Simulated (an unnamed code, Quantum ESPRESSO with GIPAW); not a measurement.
**Geometry and NMR shieldings of TlF**

Aim: relax the atoms of TlF and see how far that moves its NMR shieldings.

Program: Quantum ESPRESSO with GIPAW 8.0dev (patched build). Level of theory: DFT, PBEsol, plane-wave PAW (pslibrary 1.0.0 recipes), relaxation. Results are calculated unless marked as measured.

### Step 1. The structure

It takes space group Pbcm (No. 57, orthorhombic). Conventional cell: a = 6.096 Å, b = 5.489 Å, c = 5.183 Å, α = 90.00°, β = 90.00°, γ = 90.00°. Nearest to Tl lie 2 F at 2.43 to 2.55 Å. Nearest to F lie 2 Tl at 2.43 to 2.55 Å. Farther neighbours and most contacts between anions are not listed.

### Step 2. Relaxation

The atoms that the input leaves free are moved downhill until their forces fall under the threshold; the cell stays fixed.

relax.in reads:

```
&control
  calculation = 'relax'
  prefix = 'x'
  outdir = './tmp/'
  pseudo_dir = './'
  nstep = 50
  forc_conv_thr = 6.0d-04
  etot_conv_thr = 1.0d-05
/
&system
  ibrav = 0
  nat = 8
  ntyp = 2
  ecutwfc = 50
  ecutrho = 330
  nbnd = 40
/
&electrons
  conv_thr = 1.0d-08
  mixing_beta = 0.7
  electron_maxstep = 100
/
&ions
/
ATOMIC_SPECIES
  Tl 204.380 Tl.pbesol-dn-kjpaw_psl.1.0.0-gipaw.UPF
  F 18.998 F.pbesol-n-kjpaw_psl.1.0.0-gipaw.UPF
CELL_PARAMETERS angstrom
  6.09556000 0.00000000 0.00000000
  0.00000000 5.48860000 0.00000000
  0.00000000 0.00000000 5.18300000
ATOMIC_POSITIONS crystal
  Tl 0.74500000 0.50960000 0.25000000
  Tl 0.25500000 0.49040000 0.75000000
  Tl 0.74500000 0.99040000 0.75000000
  Tl 0.25500000 0.00960000 0.25000000
  F 0.14070000 0.56280000 0.25000000
  F 0.85930000 0.43720000 0.75000000
  F 0.14070000 0.93720000 0.75000000
  F 0.85930000 0.06280000 0.25000000
K_POINTS automatic
  4 4 5 1 1 1
```

The run is started by

```sh
mpirun -np 4 pw.x -nk 4 -in relax.in > relax.out
```

Output:

```text
using ibrav=0 with symmetry is DISCOURAGED, use correct ibrav instead

     bravais-lattice index     =            0
     lattice parameter (alat)  =      11.5189  a.u.
     unit-cell volume          =    1170.1809 (a.u.)^3
     number of atoms/cell      =            8
     number of atomic types    =            2
     number of electrons       =        80.00
     number of Kohn-Sham states=           40
     kinetic-energy cutoff     =      50.0000  Ry
     charge density cutoff     =     330.0000  Ry
     scf convergence threshold =      1.0E-08
     mixing beta               =       0.7000
     number of iterations used =            8  plain     mixing
     energy convergence thresh.=      1.0E-05
     force convergence thresh. =      6.0E-04
     Exchange-correlation= SLA-PW-PSX-PSC
                           (   1   4  10   8   0   0   0)
     nstep                     =           50

     celldm(1)=  11.518939  celldm(2)=   0.000000  celldm(3)=   0.000000
     celldm(4)=   0.000000  celldm(5)=   0.000000  celldm(6)=   0.000000

     crystal axes: (cart. coord. in units of alat)
               a(1) = (   1.000000   0.000000   0.000000 )
               a(2) = (   0.000000   0.900426   0.000000 )
               a(3) = (   0.000000   0.000000   0.850291 )

     reciprocal axes: (cart. coord. in units 2 pi/alat)
               b(1) = (  1.000000  0.000000  0.000000 )
               b(2) = (  0.000000  1.110586  0.000000 )
               b(3) = (  0.000000  0.000000  1.176068 )

     PseudoPot. # 1 for Tl read from file:
     ./Tl.pbesol-dn-kjpaw_psl.1.0.0-gipaw.UPF

     PseudoPot. # 2 for F  read from file:
     ./F.pbesol-n-kjpaw_psl.1.0.0-gipaw.UPF

     atomic species   valence    mass     pseudopotential
     Tl               13.00   204.38000     Tl( 1.00)
     F                 7.00    18.99800     F ( 1.00)

      8 Sym. Ops., with inversion, found ( 6 have fractional translation)

   Cartesian axes

     site n.     atom                  positions (alat units)
         1        Tl     tau(   1) = (   0.7450000   0.4588570   0.2125728  )
         2        Tl     tau(   2) = (   0.2550000   0.4415689   0.6377183  )
         3        Tl     tau(   3) = (   0.7450000   0.8917818   0.6377183  )
         4        Tl     tau(   4) = (   0.2550000   0.0086441   0.2125728  )
         5        F      tau(   5) = (   0.1407000   0.5067597   0.2125728  )
         6        F      tau(   6) = (   0.8593000   0.3936662   0.6377183  )
         7        F      tau(   7) = (   0.1407000   0.8438791   0.6377183  )
         8        F      tau(   8) = (   0.8593000   0.0565467   0.2125728  )

     number of k points=    12
                       cart. coord. in units 2pi/alat
        k(    1) = (   0.1250000   0.1388232   0.1176068), wk =   0.2000000
        k(    2) = (   0.1250000   0.1388232   0.3528204), wk =   0.2000000
        k(    3) = (   0.1250000   0.1388232  -0.5880340), wk =   0.1000000
        k(    4) = (   0.1250000   0.4164696   0.1176068), wk =   0.2000000
        k(    5) = (   0.1250000   0.4164696   0.3528204), wk =   0.2000000
        k(    6) = (   0.1250000   0.4164696  -0.5880340), wk =   0.1000000
        k(    7) = (   0.3750000   0.1388232   0.1176068), wk =   0.2000000
        k(    8) = (   0.3750000   0.1388232   0.3528204), wk =   0.2000000
        k(    9) = (   0.3750000   0.1388232  -0.5880340), wk =   0.1000000
        k(   10) = (   0.3750000   0.4164696   0.1176068), wk =   0.2000000
        k(   11) = (   0.3750000   0.4164696   0.3528204), wk =   0.2000000
        k(   12) = (   0.3750000   0.4164696  -0.5880340), wk =   0.1000000

     Dense  grid:   118413 G-vectors     FFT dimensions: (  72,  60,  60)

     Smooth grid:    55821 G-vectors     FFT dimensions: (  54,  48,  48)

     Initial potential from superposition of free atoms

     starting charge      79.9824, renormalised to      80.0000
     Starting wfcs are   52 randomized atomic wfcs

     Self-consistent Calculation

     iteration #  1     ecut=    50.00 Ry     beta= 0.70
     Davidson diagonalization with overlap
     ethr =  1.00E-02,  avg # of iterations =  1.0

     total energy              =   -3538.20762801 Ry
     estimated scf accuracy    <       1.14067399 Ry

     iteration #  2     ecut=    50.00 Ry     beta= 0.70
     Davidson diagonalization with overlap
     ethr =  1.43E-03,  avg # of iterations =  4.4

     total energy              =   -3538.19042295 Ry
     estimated scf accuracy    <       3.45211928 Ry

     iteration #  3     ecut=    50.00 Ry     beta= 0.70
     Davidson diagonalization with overlap
     ethr =  1.43E-03,  avg # of iterations =  3.1

     total energy              =   -3538.82882194 Ry
     estimated scf accuracy    <       0.01391744 Ry

     iteration #  4     ecut=    50.00 Ry     beta= 0.70
     Davidson diagonalization with overlap
     ethr =  1.74E-05,  avg # of iterations =  3.8

     total energy              =   -3538.83283877 Ry
     estimated scf accuracy    <       0.01190179 Ry

     iteration #  5     ecut=    50.00 Ry     beta= 0.70
     Davidson diagonalization with overlap
     ethr =  1.49E-05,  avg # of iterations =  2.0

     total energy              =   -3538.83434813 Ry
     estimated scf accuracy    <       0.00040525 Ry

[...]
Self-consistent Calculation

[...]
Threshold (ethr) on eigenvalues was too large:
     Diagonalizing with lowered threshold

[...]
End of self-consistent calculation
     [one-electron energies left out]

!    total energy              =   -3538.83481094 Ry
     total all-electron energy =   -162721.596711 Ry
[...]
The total energy is the sum of the following terms:
     one-electron contribution =    -205.33331895 Ry
     hartree contribution      =     170.81291184 Ry
     xc contribution           =    -166.31276660 Ry
     ewald contribution        =    -439.90986757 Ry
     one-center paw contrib.   =   -2898.09176964 Ry

     convergence has been achieved in   8 iterations

     Forces acting on atoms (cartesian axes, Ry/au):

[...]
Total force =     0.002289     Total SCF correction =     0.000056
     Energy error            =      7.4E-05 Ry
     Gradient error          =      1.1E-03 Ry/Bohr

     number of scf cycles    =   6
     number of bfgs steps    =   5

     energy             old  =   -3538.8347370370 Ry
     energy             new  =   -3538.8348109381 Ry

     CASE: energy            _new < energy            _old

     new trust radius        =       0.0108927111 bohr
     new conv_thr            =       0.0000000002 Ry

ATOMIC_POSITIONS (crystal)
[...]
XML data file
     NEW-OLD atomic charge density approx. for the potential

     Self-consistent Calculation

[...]
Threshold (ethr) on eigenvalues was too large:
     Diagonalizing with lowered threshold

[...]
total energy              =   -3538.83483930 Ry
[...]
End of self-consistent calculation
     [one-electron energies left out]

!    total energy              =   -3538.83483930 Ry
     total all-electron energy =   -162721.596740 Ry
[...]
The total energy is the sum of the following terms:
     one-electron contribution =    -205.56236864 Ry
     hartree contribution      =     170.92935588 Ry
     xc contribution           =    -166.31624482 Ry
     ewald contribution        =    -439.79336186 Ry
     one-center paw contrib.   =   -2898.09221985 Ry

     convergence has been achieved in   8 iterations

     Forces acting on atoms (cartesian axes, Ry/au):

[...]
Total force =     0.001722     Total SCF correction =     0.000069
     Energy error            =      2.8E-05 Ry
     Gradient error          =      5.9E-04 Ry/Bohr

     number of scf cycles    =   7
     number of bfgs steps    =   6

     energy             old  =   -3538.8348109381 Ry
     energy             new  =   -3538.8348392983 Ry

     CASE: energy            _new < energy            _old

     new trust radius        =       0.0012451043 bohr
     new conv_thr            =            1.0E-10 Ry

ATOMIC_POSITIONS (crystal)
[...]
XML data file
     NEW-OLD atomic charge density approx. for the potential

     Self-consistent Calculation

     iteration #  1     ecut=    50.00 Ry     beta= 0.70
[...]
Threshold (ethr) on eigenvalues was too large:
     Diagonalizing with lowered threshold

     Davidson diagonalization with overlap
     ethr =  4.05E-10,  avg # of iterations =  5.0

     total energy              =   -3538.83484217 Ry
     estimated scf accuracy    <       0.00000020 Ry

     iteration #  2     ecut=    50.00 Ry     beta= 0.70
     Davidson diagonalization with overlap
     ethr =  2.55E-10,  avg # of iterations =  2.0

     total energy              =   -3538.83484220 Ry
     estimated scf accuracy    <       0.00000001 Ry

     iteration #  3     ecut=    50.00 Ry     beta= 0.70
     Davidson diagonalization with overlap
     ethr =  1.58E-11,  avg # of iterations =  3.1

     total energy              =   -3538.83484220 Ry
     estimated scf accuracy    <          2.4E-09 Ry

     iteration #  4     ecut=    50.00 Ry     beta= 0.70
     Davidson diagonalization with overlap
     ethr =  2.98E-12,  avg # of iterations =  3.2

     total energy              =   -3538.83484220 Ry
     estimated scf accuracy    <          1.2E-10 Ry

     iteration #  5     ecut=    50.00 Ry     beta= 0.70
     Davidson diagonalization with overlap
     ethr =  1.54E-13,  avg # of iterations =  3.6

     End of self-consistent calculation
     [one-electron energies left out]

!    total energy              =   -3538.83484220 Ry
     total all-electron energy =   -162721.596743 Ry
     estimated scf accuracy    <          1.5E-11 Ry

     The total energy is the sum of the following terms:
     one-electron contribution =    -205.50360952 Ry
     hartree contribution      =     170.90015105 Ry
     xc contribution           =    -166.31601307 Ry
     ewald contribution        =    -439.82318364 Ry
     one-center paw contrib.   =   -2898.09218702 Ry

     convergence has been achieved in   5 iterations

     Forces acting on atoms (cartesian axes, Ry/au):

[...]
atom    4 type  1   force =     0.00053812    0.00035135    0.00000000
     atom    5 type  2   force =     0.00044885    0.00005867    0.00000000
     atom    6 type  2   force =    -0.00044885   -0.00005867    0.00000000
     atom    7 type  2   force =     0.00044885   -0.00005867    0.00000000
     atom    8 type  2   force =    -0.00044885    0.00005867    0.00000000

     Total force =     0.001572     Total SCF correction =     0.000010
     Energy error            =      2.9E-06 Ry
     Gradient error          =      5.4E-04 Ry/Bohr

     bfgs converged in   8 scf cycles and   7 bfgs steps
     (criteria: energy <  1.0E-05 Ry, force <  6.0E-04 Ry/Bohr)

     End of BFGS Geometry Optimization

     Final energy             =   -3538.8348421994 Ry

     File ./tmp/x.bfgs deleted, as requested
Begin final coordinates

ATOMIC_POSITIONS (crystal)
[...]
Tl               0.2531832474        0.0073501301        0.2500000000
F                0.1438054264        0.5641465964        0.2500000000
F                0.8561945736        0.4358534036        0.7500000000
F                0.1438054264        0.9358534036        0.7500000000
F                0.8561945736        0.0641465964        0.2500000000
End final coordinates

     XML data file, charge density, pseudopotentials, collected wavefunctions

   JOB DONE.
```

The job ended after 3 min (4 MPI ranks of Arm Neoverse V1, shared host; peak memory 0.93 GiB).

The steps of the relaxation:

| step | energy less that of the first step (eV) | largest force (eV/Å) |
| --- | --- | --- |
| 1 | 0.0000 | 0.0684 |
| 2 | -0.0007 | 0.0615 |
| 3 | -0.0014 | 0.0573 |
| 4 | -0.0023 | 0.0513 |
| 5 | -0.0034 | 0.0423 |
| 6 | -0.0044 | 0.0286 |
| 7 | -0.0048 | 0.0175 |
| 8 | -0.0048 | 0.0165 |

The atoms that moved most (Å):

| atom | dx | dy | dz | length |
| --- | --- | --- | --- | --- |
| F7 | 0.019 | -0.007 | 0.000 | 0.020 |
| F5 | 0.019 | 0.007 | 0.000 | 0.020 |
| F8 | -0.019 | 0.007 | 0.000 | 0.020 |
| F6 | -0.019 | -0.007 | 0.000 | 0.020 |
| Tl1 | 0.011 | -0.012 | 0.000 | 0.017 |
| Tl3 | 0.011 | 0.012 | 0.000 | 0.017 |
| Tl4 | -0.011 | -0.012 | 0.000 | 0.017 |
| Tl2 | -0.011 | 0.012 | 0.000 | 0.017 |

The relaxed structure:

```cif
data_structure
_symmetry_space_group_name_H-M 'P 1'
_symmetry_Int_Tables_number 1
_cell_length_a 6.0956
_cell_length_b 5.4886
_cell_length_c 5.1830
_cell_angle_alpha 90.000
_cell_angle_beta 90.000
_cell_angle_gamma 90.000
_cell_volume 173.40
loop_
_atom_site_label
_atom_site_type_symbol
_atom_site_fract_x
_atom_site_fract_y
_atom_site_fract_z
_atom_site_occupancy
Tl1 Tl 0.74682 0.50735 0.25000 1
Tl2 Tl 0.25318 0.49265 0.75000 1
Tl3 Tl 0.74682 0.99265 0.75000 1
Tl4 Tl 0.25318 0.00735 0.25000 1
F5 F 0.14381 0.56415 0.25000 1
F6 F 0.85619 0.43585 0.75000 1
F7 F 0.14381 0.93585 0.75000 1
F8 F 0.85619 0.06415 0.25000 1
```

The relaxation ends 0.6 meV an atom lower, with a largest force of 0.017 eV/Å.

### Step 3. Shieldings on the relaxed structure

The current that a uniform magnetic field induces gives the shielding at each nucleus.

pw.x and gipaw.x (a patched development version of Quantum ESPRESSO), PBEsol, 55 Ry, mesh 5×5×6.

nmr.in reads:

```
&inputgipaw
  job = 'nmr'
  prefix = 'x'
  tmp_dir = './tmp/'
  restart_mode = 'from_scratch'
  verbosity = 'low'
  q_gipaw = 0.01
  spline_ps = .true.
  conv_threshold = 1.0d-14
  use_nmr_macroscopic_shape = .false.
  pawproj(1) = .true.
  pawproj(2) = .true.
/
```

The run is started by

```sh
mpirun -np 4 gipaw.x -in nmr.in > nmr.out
```

Output:

```text
[banner, memory and clock lines left out]
[a note of our patched build left out]

     Parallelizing q-star over 1 images

     IMPORTANT: XC functional enforced from input :
     Exchange-correlation= PBESOL
                           (   1   4  10   8   0   0   0)
     Any further DFT definition will be discarded
     Please, verify this is what you really want

[...]
alpha_pv=     41.4831 eV

     spline_ps is .false., expect some extrapolation errors

     q-space interpolation up to    66.00 Rydberg

     GIPAW job: nmr
     NMR macroscopic correction: no
[...]
Computing the magnetic susceptibility     isolve=0    ethr=  0.1000E-13
     Starting from scratch
     k-point #    1 of    27      pool #  1    cpu time:       1.2
[...]
End of magnetic susceptibility calculation

     f-sum rule (1st term):
           -73.5835          0.0000          0.0000
             0.0000        -73.5742          0.0000
             0.0000          0.0000        -73.5711

     f-sum rule (2nd term):
[...]
Atom  8  F   pos: (  0.856195  0.057759  0.212573)  para_lq sigma:        -347.20
[...]
Total NMR chemical shifts in ppm: ---------------------------------------
     (adopting the Simpson convention for anisotropy and asymmetry)-----------

     Atom  1  Tl  pos: (  0.746817  0.456831  0.212573)  Total sigma:        9146.84
[...]
Tl      1    anisotropy:    472.38    eta:    0.1304
[...]
Atom  2  Tl  pos: (  0.253183  0.443595  0.637718)  Total sigma:        9146.84
[...]
Atom  3  Tl  pos: (  0.746817  0.893808  0.637718)  Total sigma:        9146.84
[...]
Atom  4  Tl  pos: (  0.253183  0.006618  0.212573)  Total sigma:        9146.84
[...]
Atom  5  F   pos: (  0.143805  0.507972  0.212573)  Total sigma:         127.39
[...]
F       5    anisotropy:     43.93    eta:    0.1313
[...]
Atom  6  F   pos: (  0.856195  0.392454  0.637718)  Total sigma:         127.39
[...]
Atom  7  F   pos: (  0.143805  0.842667  0.637718)  Total sigma:         127.39
[...]
Atom  8  F   pos: (  0.856195  0.057759  0.212573)  Total sigma:         127.39
[...]
```

It took 24 min on 4 MPI ranks; peak memory 0.54 GiB.

Before and after:

| site | atom no. | mean bond before (Å) | after (Å) | σ_iso before (ppm) | after (ppm) |
| --- | --- | --- | --- | --- | --- |
| Tl | 1 | 2.704 | 2.700 | 9151.1 | 9146.8 |
| F | 5 | 2.704 | 2.700 | 126.5 | 127.4 |

### Step 4. Outcome

* σ_iso of Tl: 9147 ppm
* σ_iso of F: 127.4 ppm

The largest change of shielding is -4.3 ppm, on Tl. The largest move of an atom is 0.020 Å in the cell's frame. Spin-orbit coupling is missing, which matters for Tl and for the light atoms bound to such centres. The scalar-relativistic files are used with non-relativistic response operators, which weighs most on the heavy atoms' own shieldings. This build of gipaw.x prints that it is not audited and that its numbers are no references by themselves. The session's other runs are not shown; 0 of its 12 runs failed.

[Banner, clock, file and message-heading lines were taken out of the pw.x and gipaw.x logs.]

[Logs are printed without paths, hosts, clocks, repeated set-up lines and the standing remarks that a program may print on its own settings, such as how far it seeks lower states.]

[Hosts, paths, dates, database ids (printed as entryN), source tags and the programs' standing remarks are cut or masked in the printed files.]
